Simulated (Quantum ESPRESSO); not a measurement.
**SiC (Moissanite 3C): band edges against volume**

How do the gap and the masses of SiC (Moissanite 3C) follow its volume? The cell was relaxed beforehand at this level; its volume lies 1.5 % over that of the starting entry.

Method: DFT PBE, scalar-relativistic, plane waves, PseudoDojo norm-conserving pseudopotentials, table sr-pbe-0.4.1-standard, in Quantum ESPRESSO 7.5.

### 1. The structure

The structure is cubic, space group F-43m (No. 216). The conventional cell has a = 4.379 Å, b = 4.379 Å, c = 4.379 Å, α = 90.00°, β = 90.00°, γ = 90.00°. Nearest to Si lie 4 C at 1.90 Å. Nearest to C lie 4 Si at 1.90 Å. Farther neighbours are not listed.

### 2. Ground state

The ground state of the cell from which the strained cells are made.

Contents of scf.in:

```
&CONTROL
  calculation = 'scf'
  prefix      = 'x'
  outdir      = './tmp'
  pseudo_dir  = './pseudo'
  tprnfor     = .true.
  tstress     = .true.
/
&SYSTEM
  ibrav       = 0
  nat         = 2
  ntyp        = 2
  ecutwfc     = 82.0
  occupations = 'fixed'
  nbnd        = 6
/
&ELECTRONS
  conv_thr         = 1.0d-12
  mixing_beta      = 0.7
  electron_maxstep = 100
/
ATOMIC_SPECIES
 Si     28.0850  Si.upf
 C      12.0110  C.upf
CELL_PARAMETERS angstrom
     0.000000000    2.189705844    2.189705844
     2.189705844    0.000000000    2.189705844
     2.189705844    2.189705844    0.000000000
ATOMIC_POSITIONS crystal
 Si     0.000000000   0.000000000   0.000000000
 C      0.750000000   0.750000000   0.750000000
K_POINTS automatic
 8 8 8 0 0 0
```

Launch:

```
$ OMP_NUM_THREADS=1 mpirun -n 4 pw.x -nk 4 -in scf.in > scf.out
```

What it wrote:

```text
Program PWSCF v.7.5

     This program is part of the open-source Quantum ESPRESSO suite
     for quantum simulation of materials; please cite
         "P. Giannozzi et al., J. Phys.:Condens. Matter 21 395502 (2009);
         "P. Giannozzi et al., J. Phys.:Condens. Matter 29 465901 (2017);
         "P. Giannozzi et al., J. Chem. Phys. 152 154105 (2020);
     in publications or presentations arising from this work. More details at

     Message from routine setup:
[...]
Total force =     0.000000     Total SCF correction =     0.000000

     Computing stress (Cartesian axis) and pressure

          total   stress  (Ry/bohr**3)                   (kbar)     P=        0.14
[...]
-0.00000000   0.00000098   0.00000000           -0.00        0.14        0.00
  -0.00000000   0.00000000   0.00000098           -0.00        0.00        0.14

     Writing all to output data dir ./tmp/x.save/ :
     XML data file, charge density, pseudopotentials, collected wavefunctions

   JOB DONE.
[key lines of the parts left out:]
!    total energy              =     -20.54023728 Ry
convergence has been achieved in  17 iterations
```

The job ended after 3.9 s (4 MPI ranks of Intel Xeon 6975P-C (Granite Rapids), shared host; peak memory 0.08 GiB; 14 s of CPU time).

Numbers from this step:

```yaml
free_energy: -279.4642 eV
energy_per_atom: -139.7321 eV
volume_per_atom: 10.50 Å³
pressure: 0.01400 GPa
gap_on_the_ground_state_mesh: 1.375 eV
```

At this level the gap is 1.37 eV on the k-mesh of the self-consistent run, which can miss the band edges.

### 3. Cell, V/V0 = 1

The unstrained member of the series.

scf.in: that of step 2 with these lines changed.

```diff
@@ -13,7 +13,8 @@
   ecutwfc     = 82.0
-  occupations = 'fixed'
-  nbnd        = 6
+  occupations = 'smearing'
+  smearing    = 'gaussian'
+  degauss     = 0.001
 /
 &ELECTRONS
-  conv_thr         = 1.0d-12
+  conv_thr         = 1.0d-10
   mixing_beta      = 0.7
```

What it wrote:

```text
[banner, memory and clock lines left out]
Program PWSCF v.7.5

     Message from routine setup:
     using ibrav=0 with symmetry is DISCOURAGED, use correct ibrav instead

     G-vector sticks info

     bravais-lattice index     =            0
     lattice parameter (alat)  =       5.8519  a.u.
     unit-cell volume          =     141.7046 (a.u.)^3
     number of atoms/cell      =            2
     number of atomic types    =            2
[...]
Total force =     0.000000     Total SCF correction =     0.000000

     Computing stress (Cartesian axis) and pressure

          total   stress  (Ry/bohr**3)                   (kbar)     P=        0.14
   0.00000096   0.00000000   0.00000000            0.14        0.00        0.00
   0.00000000   0.00000096   0.00000000            0.00        0.14        0.00
   0.00000000   0.00000000   0.00000096            0.00        0.00        0.14

     XML data file, charge density, pseudopotentials, collected wavefunctions
[key lines of the parts left out:]
!    total energy              =     -20.54023728 Ry
the Fermi energy is    10.4172 ev
convergence has been achieved in  11 iterations
```

The job ended after 3.5 s (4 MPI ranks; peak memory 0.08 GiB).

The pressure is 0.01 GPa.

The run ends at a pressure of 0.01 GPa.

### 4. Band edges, V/V0 = 1

Central differences along 13 directions give the curvature at each extremum. Two step lengths are used, which the caption names.

Contents of bands.in:

```
&CONTROL
  verbosity = 'high'
  calculation = 'bands'
  prefix      = 'x'
  outdir      = './tmp'
  pseudo_dir  = './pseudo'
/
&SYSTEM
  nbnd = 12
  ibrav       = 0
  nat         = 2
  ntyp        = 2
  ecutwfc     = 82.0
  occupations = 'smearing'
  smearing    = 'gaussian'
  degauss     = 0.001
/
&ELECTRONS
  diago_full_acc = .true.
  diago_thr_init = 1.0d-9
  conv_thr         = 1.0d-10
  mixing_beta      = 0.7
  electron_maxstep = 100
/
ATOMIC_SPECIES
 Si     28.0850  Si.upf
 C      12.0110  C.upf
CELL_PARAMETERS angstrom
     0.000000000    2.189705844    2.189705844
     2.189705844    0.000000000    2.189705844
     2.189705844    2.189705844    0.000000000
ATOMIC_POSITIONS crystal
 Si     0.000000000   0.000000000   0.000000000
 C      0.750000000   0.750000000   0.750000000
K_POINTS crystal
 106
   0.000000000 -0.500000000 -0.500000000 1
   0.000000000 -0.486059900 -0.486059900 1
   0.013940100 -0.500000000 -0.486059900 1
   0.013940100 -0.486059900 -0.500000000 1
   0.009857139 -0.490142861 -0.480285721 1
  -0.009857139 -0.490142861 -0.500000000 1
   0.009857139 -0.480285721 -0.490142861 1
  -0.009857139 -0.500000000 -0.490142861 1
      [... 98 more points cut here ...]
```

Launch:

```
$ OMP_NUM_THREADS=1 mpirun -n 4 pw.x -nk 4 -in bands.in > bands.out
```

What it wrote:

```text
[banner, memory and clock lines left out]
Program PWSCF v.7.5

     Atomic positions and unit cell read from directory:
     ./tmp/x.save/

     Message from routine setup:
     using ibrav=0 with symmetry is DISCOURAGED, use correct ibrav instead

     G-vector sticks info

     bravais-lattice index     =            0
     lattice parameter (alat)  =       5.8519  a.u.
     unit-cell volume          =     141.7046 (a.u.)^3
     number of atoms/cell      =            2
     number of atomic types    =            2
     number of electrons       =         8.00
[...]
23.8722  29.1678  31.3365  31.3365

          k =-0.7071 0.0197-0.0000 (  1764 PWs)   bands (ev):

    -1.0326   1.5603   6.1335   6.1355  10.7132  13.6179  23.1102  23.1430
    23.8704  29.1278  31.2269  31.3978

          k =-0.7071 0.0000 0.0197 (  1764 PWs)   bands (ev):

    -1.0326   1.5603   6.1335   6.1355  10.7132  13.6179  23.1102  23.1430
    23.8704  29.1278  31.2269  31.3978

     [... levels at further points cut ...]
          k = 0.0085-0.0085-0.0085 (  1807 PWs)   bands (ev):

    -5.9792   9.2947   9.3095   9.3095  15.3727  16.5231  16.5263  16.5263
    23.7306  23.7306  25.5521  26.4730

     XML data file, pseudopotentials, collected wavefunctions
```

Run time: 7 s. Hardware: 4 MPI ranks; peak memory 0.08 GiB.

Principal masses from central differences at 0.008 and 0.03 1/Å; none where several bands meet, where no mass tensor could be fitted or where the gap at the point is too small for a parabola; 0.04 and 0.08 1/Å away from Γ, extrapolated to zero step, since the plane-wave count jumps with k. Band extrema:

| band | point | k1 | k2 | k3 | valleys in the zone | degeneracy | E - E_VBM (eV) | direct gap there (eV) | m1 (m_e) | m2 (m_e) | m3 (m_e) | DOS mass of one valley (m_e) | conductivity mass (m_e) | non-parabolicity (1/eV) |
| --- | --- | --- | --- | --- | --- | --- | --- | --- | --- | --- | --- | --- | --- | --- |
| conduction | X | 0 | 0.5 | 0.5 | 3 | 1 | 1.375 | 4.537 | 0.228 | 0.228 | 0.677 | 0.328 | 0.293 | - |
| valence | Γ | 0 | 0 | 0 | 1 | 3 | 0 | 6.052 | - | - | - | - | - | - |

The gap is 1.375 eV. Spin–orbit coupling, left out, would remix the top valence bands.

### 5. Cell, V/V0 = 0.98

The volume is imposed; shape and ions relax where symmetry leaves them free.

The cell differs from the one that the last finished run ended in (a 3.097 → 3.076 Å, b 3.097 → 3.076 Å, c 3.097 → 3.076 Å).

scf.in: that of step 3 with these lines changed.

```diff
@@ -26,5 +26,5 @@
 CELL_PARAMETERS angstrom
-     0.000000000    2.189705844    2.189705844
-     2.189705844    0.000000000    2.189705844
-     2.189705844    2.189705844    0.000000000
+     0.000000000    2.175009389    2.175009389
+     2.175009389    0.000000000    2.175009389
+     2.175009389    2.175009389    0.000000000
 ATOMIC_POSITIONS crystal
```

Launch:

```
$ OMP_NUM_THREADS=1 mpirun -n 4 pw.x -nk 4 -in scf.in > scf.out
```

What it wrote:

```text
[banner, memory and clock lines left out]
Program PWSCF v.7.5

     Message from routine setup:
     using ibrav=0 with symmetry is DISCOURAGED, use correct ibrav instead

     G-vector sticks info

     bravais-lattice index     =            0
     lattice parameter (alat)  =       5.8127  a.u.
     unit-cell volume          =     138.8705 (a.u.)^3
     number of atoms/cell      =            2
     number of atomic types    =            2
[...]
Total force =     0.000000     Total SCF correction =     0.000000

     Computing stress (Cartesian axis) and pressure

          total   stress  (Ry/bohr**3)                   (kbar)     P=       44.67
   0.00030367   0.00000000   0.00000000           44.67        0.00        0.00
   0.00000000   0.00030367   0.00000000            0.00       44.67        0.00
   0.00000000  -0.00000000   0.00030367            0.00       -0.00       44.67

     XML data file, charge density, pseudopotentials, collected wavefunctions
[key lines of the parts left out:]
!    total energy              =     -20.53979827 Ry
the Fermi energy is    10.7326 ev
convergence has been achieved in  11 iterations
```

Run time: 3.5 s. Hardware: 4 MPI ranks; peak memory 0.16 GiB; 12 s of CPU time.

The pressure is 4.47 GPa.

The run ends at a pressure of 4.47 GPa.

### 6. Band edges, V/V0 = 0.98

Contents of bands.in:

```
&CONTROL
  verbosity = 'high'
  calculation = 'bands'
  prefix      = 'x'
  outdir      = './tmp'
  pseudo_dir  = './pseudo'
/
&SYSTEM
  nbnd = 12
  ibrav       = 0
  nat         = 2
  ntyp        = 2
  ecutwfc     = 82.0
  occupations = 'smearing'
  smearing    = 'gaussian'
  degauss     = 0.001
/
&ELECTRONS
  diago_full_acc = .true.
  diago_thr_init = 1.0d-9
  conv_thr         = 1.0d-10
  mixing_beta      = 0.7
  electron_maxstep = 100
/
ATOMIC_SPECIES
 Si     28.0850  Si.upf
 C      12.0110  C.upf
CELL_PARAMETERS angstrom
     0.000000000    2.175009389    2.175009389
     2.175009389    0.000000000    2.175009389
     2.175009389    2.175009389    0.000000000
ATOMIC_POSITIONS crystal
 Si     0.000000000   0.000000000   0.000000000
 C      0.750000000   0.750000000   0.750000000
K_POINTS crystal
 106
   0.000000000  0.500000000  0.500000000 1
   0.000000000  0.513846540  0.513846540 1
   0.013846540  0.500000000  0.513846540 1
   0.013846540  0.513846540  0.500000000 1
   0.009790982  0.509790982  0.519581964 1
  -0.009790982  0.509790982  0.500000000 1
   0.009790982  0.519581964  0.509790982 1
  -0.009790982  0.500000000  0.509790982 1
      [... 98 more points cut here ...]
```

Launch:

```
$ OMP_NUM_THREADS=1 mpirun -n 4 pw.x -nk 4 -in bands.in > bands.out
```

What it wrote:

```text
[banner, memory and clock lines left out]
Program PWSCF v.7.5

     Atomic positions and unit cell read from directory:
     ./tmp/x.save/

     Message from routine setup:
     using ibrav=0 with symmetry is DISCOURAGED, use correct ibrav instead

     G-vector sticks info

     bravais-lattice index     =            0
     lattice parameter (alat)  =       5.8127  a.u.
     unit-cell volume          =     138.8705 (a.u.)^3
     number of atoms/cell      =            2
     number of atomic types    =            2
     number of electrons       =         8.00
[...]
24.3926  29.6287  31.8863  31.8863

          k = 0.7071 0.0196 0.0000 (  1724 PWs)   bands (ev):

    -0.8430   1.7494   6.3467   6.3488  10.9486  13.9419  23.5972  23.6304
    24.3904  29.5903  31.8000  31.9465

          k = 0.7071 0.0000 0.0196 (  1724 PWs)   bands (ev):

    -0.8430   1.7494   6.3467   6.3488  10.9486  13.9419  23.5972  23.6304
    24.3904  29.5903  31.8000  31.9465

     [... levels at further points cut ...]
          k = 0.0085-0.0085-0.0085 (  1801 PWs)   bands (ev):

    -5.8846   9.5482   9.5627   9.5627  15.8622  16.9156  16.9186  16.9186
    24.1036  24.1036  26.1137  26.8900

     XML data file, pseudopotentials, collected wavefunctions
```

The job ended after 5.9 s (4 MPI ranks; peak memory 0.16 GiB; 22 s of CPU time).

Principal masses from central differences at 0.008 and 0.03 1/Å; none where several bands meet, where no mass tensor could be fitted or where the gap at the point is too small for a parabola; 0.04 and 0.08 1/Å away from Γ, extrapolated to zero step, since the plane-wave count jumps with k. Band extrema:

| band | point | k1 | k2 | k3 | valleys in the zone | degeneracy | E - E_VBM (eV) | direct gap there (eV) | m1 (m_e) | m2 (m_e) | m3 (m_e) | DOS mass of one valley (m_e) | conductivity mass (m_e) | non-parabolicity (1/eV) |
| --- | --- | --- | --- | --- | --- | --- | --- | --- | --- | --- | --- | --- | --- | --- |
| conduction | X | 0 | 0.5 | 0.5 | 3 | 1 | 1.357 | 4.559 | 0.227 | 0.227 | 0.67 | 0.325 | 0.291 | - |
| valence | Γ | 0 | 0 | 0 | 1 | 3 | 0 | 6.289 | - | - | - | - | - | - |

The gap is 1.357 eV, -18 meV against the first member of the series.

### 7. Cell, V/V0 = 1.02

The cell differs from the one that the last finished run ended in (a 3.076 → 3.117 Å, b 3.076 → 3.117 Å, c 3.076 → 3.117 Å).

scf.in: that of step 5 with these lines changed.

```diff
@@ -26,5 +26,5 @@
 CELL_PARAMETERS angstrom
-     0.000000000    2.175009389    2.175009389
-     2.175009389    0.000000000    2.175009389
-     2.175009389    2.175009389    0.000000000
+     0.000000000    2.204207630    2.204207630
+     2.204207630    0.000000000    2.204207630
+     2.204207630    2.204207630    0.000000000
 ATOMIC_POSITIONS crystal
```

Launch:

```
$ OMP_NUM_THREADS=1 mpirun -n 4 pw.x -nk 4 -in scf.in > scf.out
```

What it wrote:

```text
[banner, memory and clock lines left out]
Program PWSCF v.7.5

     Message from routine setup:
     using ibrav=0 with symmetry is DISCOURAGED, use correct ibrav instead

     G-vector sticks info

     bravais-lattice index     =            0
     lattice parameter (alat)  =       5.8907  a.u.
     unit-cell volume          =     144.5387 (a.u.)^3
     number of atoms/cell      =            2
     number of atomic types    =            2
[...]
Total force =     0.000000     Total SCF correction =     0.000000

     Computing stress (Cartesian axis) and pressure

          total   stress  (Ry/bohr**3)                   (kbar)     P=      -40.23
  -0.00027348   0.00000000  -0.00000000          -40.23        0.00       -0.00
  -0.00000000  -0.00027348   0.00000000           -0.00      -40.23        0.00
   0.00000000  -0.00000000  -0.00027348            0.00       -0.00      -40.23

     XML data file, charge density, pseudopotentials, collected wavefunctions
[key lines of the parts left out:]
!    total energy              =     -20.53985686 Ry
the Fermi energy is    10.1121 ev
convergence has been achieved in  11 iterations
```

The job ended after 3.5 s (4 MPI ranks; peak memory 0.16 GiB).

The pressure is -4.02 GPa.

The run ends at a pressure of -4.02 GPa.

### 8. Band edges, V/V0 = 1.02

Contents of bands.in:

```
&CONTROL
  verbosity = 'high'
  calculation = 'bands'
  prefix      = 'x'
  outdir      = './tmp'
  pseudo_dir  = './pseudo'
/
&SYSTEM
  nbnd = 12
  ibrav       = 0
  nat         = 2
  ntyp        = 2
  ecutwfc     = 82.0
  occupations = 'smearing'
  smearing    = 'gaussian'
  degauss     = 0.001
/
&ELECTRONS
  diago_full_acc = .true.
  diago_thr_init = 1.0d-9
  conv_thr         = 1.0d-10
  mixing_beta      = 0.7
  electron_maxstep = 100
/
ATOMIC_SPECIES
 Si     28.0850  Si.upf
 C      12.0110  C.upf
CELL_PARAMETERS angstrom
     0.000000000    2.204207630    2.204207630
     2.204207630    0.000000000    2.204207630
     2.204207630    2.204207630    0.000000000
ATOMIC_POSITIONS crystal
 Si     0.000000000   0.000000000   0.000000000
 C      0.750000000   0.750000000   0.750000000
K_POINTS crystal
 106
   0.000000000  0.500000000  0.500000000 1
   0.000000000  0.514032422  0.514032422 1
   0.014032422  0.500000000  0.514032422 1
   0.014032422  0.514032422  0.500000000 1
   0.009922420  0.509922420  0.519844841 1
  -0.009922420  0.509922420  0.500000000 1
   0.009922420  0.519844841  0.509922420 1
  -0.009922420  0.500000000  0.509922420 1
      [... 98 more points cut here ...]
```

Launch:

```
$ OMP_NUM_THREADS=1 mpirun -n 4 pw.x -nk 4 -in bands.in > bands.out
```

What it wrote:

```text
[banner, memory and clock lines left out]
Program PWSCF v.7.5

     Atomic positions and unit cell read from directory:
     ./tmp/x.save/

     Message from routine setup:
     using ibrav=0 with symmetry is DISCOURAGED, use correct ibrav instead

     G-vector sticks info

     bravais-lattice index     =            0
     lattice parameter (alat)  =       5.8907  a.u.
     unit-cell volume          =     144.5387 (a.u.)^3
     number of atoms/cell      =            2
     number of atomic types    =            2
     number of electrons       =         8.00
[...]
23.3715  28.7223  30.8070  30.8070

          k = 0.7071 0.0198 0.0000 (  1772 PWs)   bands (ev):

    -1.2153   1.3771   5.9282   5.9300  10.4854  13.3050  22.6386  22.6710
    23.3700  28.6808  30.6608  30.8694

          k = 0.7071 0.0000 0.0198 (  1772 PWs)   bands (ev):

    -1.2153   1.3771   5.9282   5.9300  10.4854  13.3050  22.6386  22.6710
    23.3700  28.6808  30.6608  30.8694

     [... levels at further points cut ...]
          k = 0.0086-0.0086-0.0086 (  1828 PWs)   bands (ev):

    -6.0700   9.0498   9.0648   9.0648  14.8975  16.1447  16.1480  16.1480
    23.3701  23.3701  25.0091  26.0707

     XML data file, pseudopotentials, collected wavefunctions
```

Wall time 6.4 s (4 MPI ranks); peak memory 0.16 GiB.

Principal masses from central differences at 0.008 and 0.03 1/Å; none where several bands meet, where no mass tensor could be fitted or where the gap at the point is too small for a parabola; 0.04 and 0.08 1/Å away from Γ, extrapolated to zero step, since the plane-wave count jumps with k. Band extrema:

| band | point | k1 | k2 | k3 | valleys in the zone | degeneracy | E - E_VBM (eV) | direct gap there (eV) | m1 (m_e) | m2 (m_e) | m3 (m_e) | DOS mass of one valley (m_e) | conductivity mass (m_e) | non-parabolicity (1/eV) |
| --- | --- | --- | --- | --- | --- | --- | --- | --- | --- | --- | --- | --- | --- | --- |
| conduction | X | 0 | 0.5 | 0.5 | 3 | 1 | 1.392 | 4.515 | 0.23 | 0.23 | 0.684 | 0.33 | 0.295 | - |
| valence | Γ | 0 | 0 | 0 | 1 | 3 | 0 | 5.822 | - | - | - | - | - | - |

The gap is 1.392 eV, +17 meV against the first member of the series.

### 9. Cell, V/V0 = 0.96

The cell differs from the one that the last finished run ended in (a 3.117 → 3.055 Å, b 3.117 → 3.055 Å, c 3.117 → 3.055 Å).

scf.in: that of step 7 with these lines changed.

```diff
@@ -26,5 +26,5 @@
 CELL_PARAMETERS angstrom
-     0.000000000    2.204207630    2.204207630
-     2.204207630    0.000000000    2.204207630
-     2.204207630    2.204207630    0.000000000
+     0.000000000    2.160111597    2.160111597
+     2.160111597    0.000000000    2.160111597
+     2.160111597    2.160111597    0.000000000
 ATOMIC_POSITIONS crystal
```

Launch:

```
$ OMP_NUM_THREADS=1 mpirun -n 4 pw.x -nk 4 -in scf.in > scf.out
```

What it wrote:

```text
[banner, memory and clock lines left out]
Program PWSCF v.7.5

     Message from routine setup:
     using ibrav=0 with symmetry is DISCOURAGED, use correct ibrav instead

     G-vector sticks info

     bravais-lattice index     =            0
     lattice parameter (alat)  =       5.7728  a.u.
     unit-cell volume          =     136.0364 (a.u.)^3
     number of atoms/cell      =            2
     number of atomic types    =            2
[...]
Total force =     0.000000     Total SCF correction =     0.000000

     Computing stress (Cartesian axis) and pressure

          total   stress  (Ry/bohr**3)                   (kbar)     P=       93.81
   0.00063773   0.00000000  -0.00000000           93.81        0.00       -0.00
   0.00000000   0.00063773   0.00000000            0.00       93.81        0.00
   0.00000000  -0.00000000   0.00063773            0.00       -0.00       93.81

     XML data file, charge density, pseudopotentials, collected wavefunctions
[key lines of the parts left out:]
!    total energy              =     -20.53845868 Ry
the Fermi energy is    11.0588 ev
convergence has been achieved in  11 iterations
```

Elapsed: 3.5 s, on 4 MPI ranks; peak memory 0.16 GiB.

The pressure is 9.38 GPa.

The run ends at a pressure of 9.38 GPa.

(Continued in part 2 of 3.)

[Launcher and loader lines and one remark on files are left out of these logs.]

[Logs are printed without paths, hosts, clocks, repeated set-up lines and the standing remarks that a program may print on its own settings, such as how far it seeks lower states.]

[Hosts, paths, dates, database ids (printed as entryN), source tags and the programs' standing remarks are cut or masked in the printed files.]
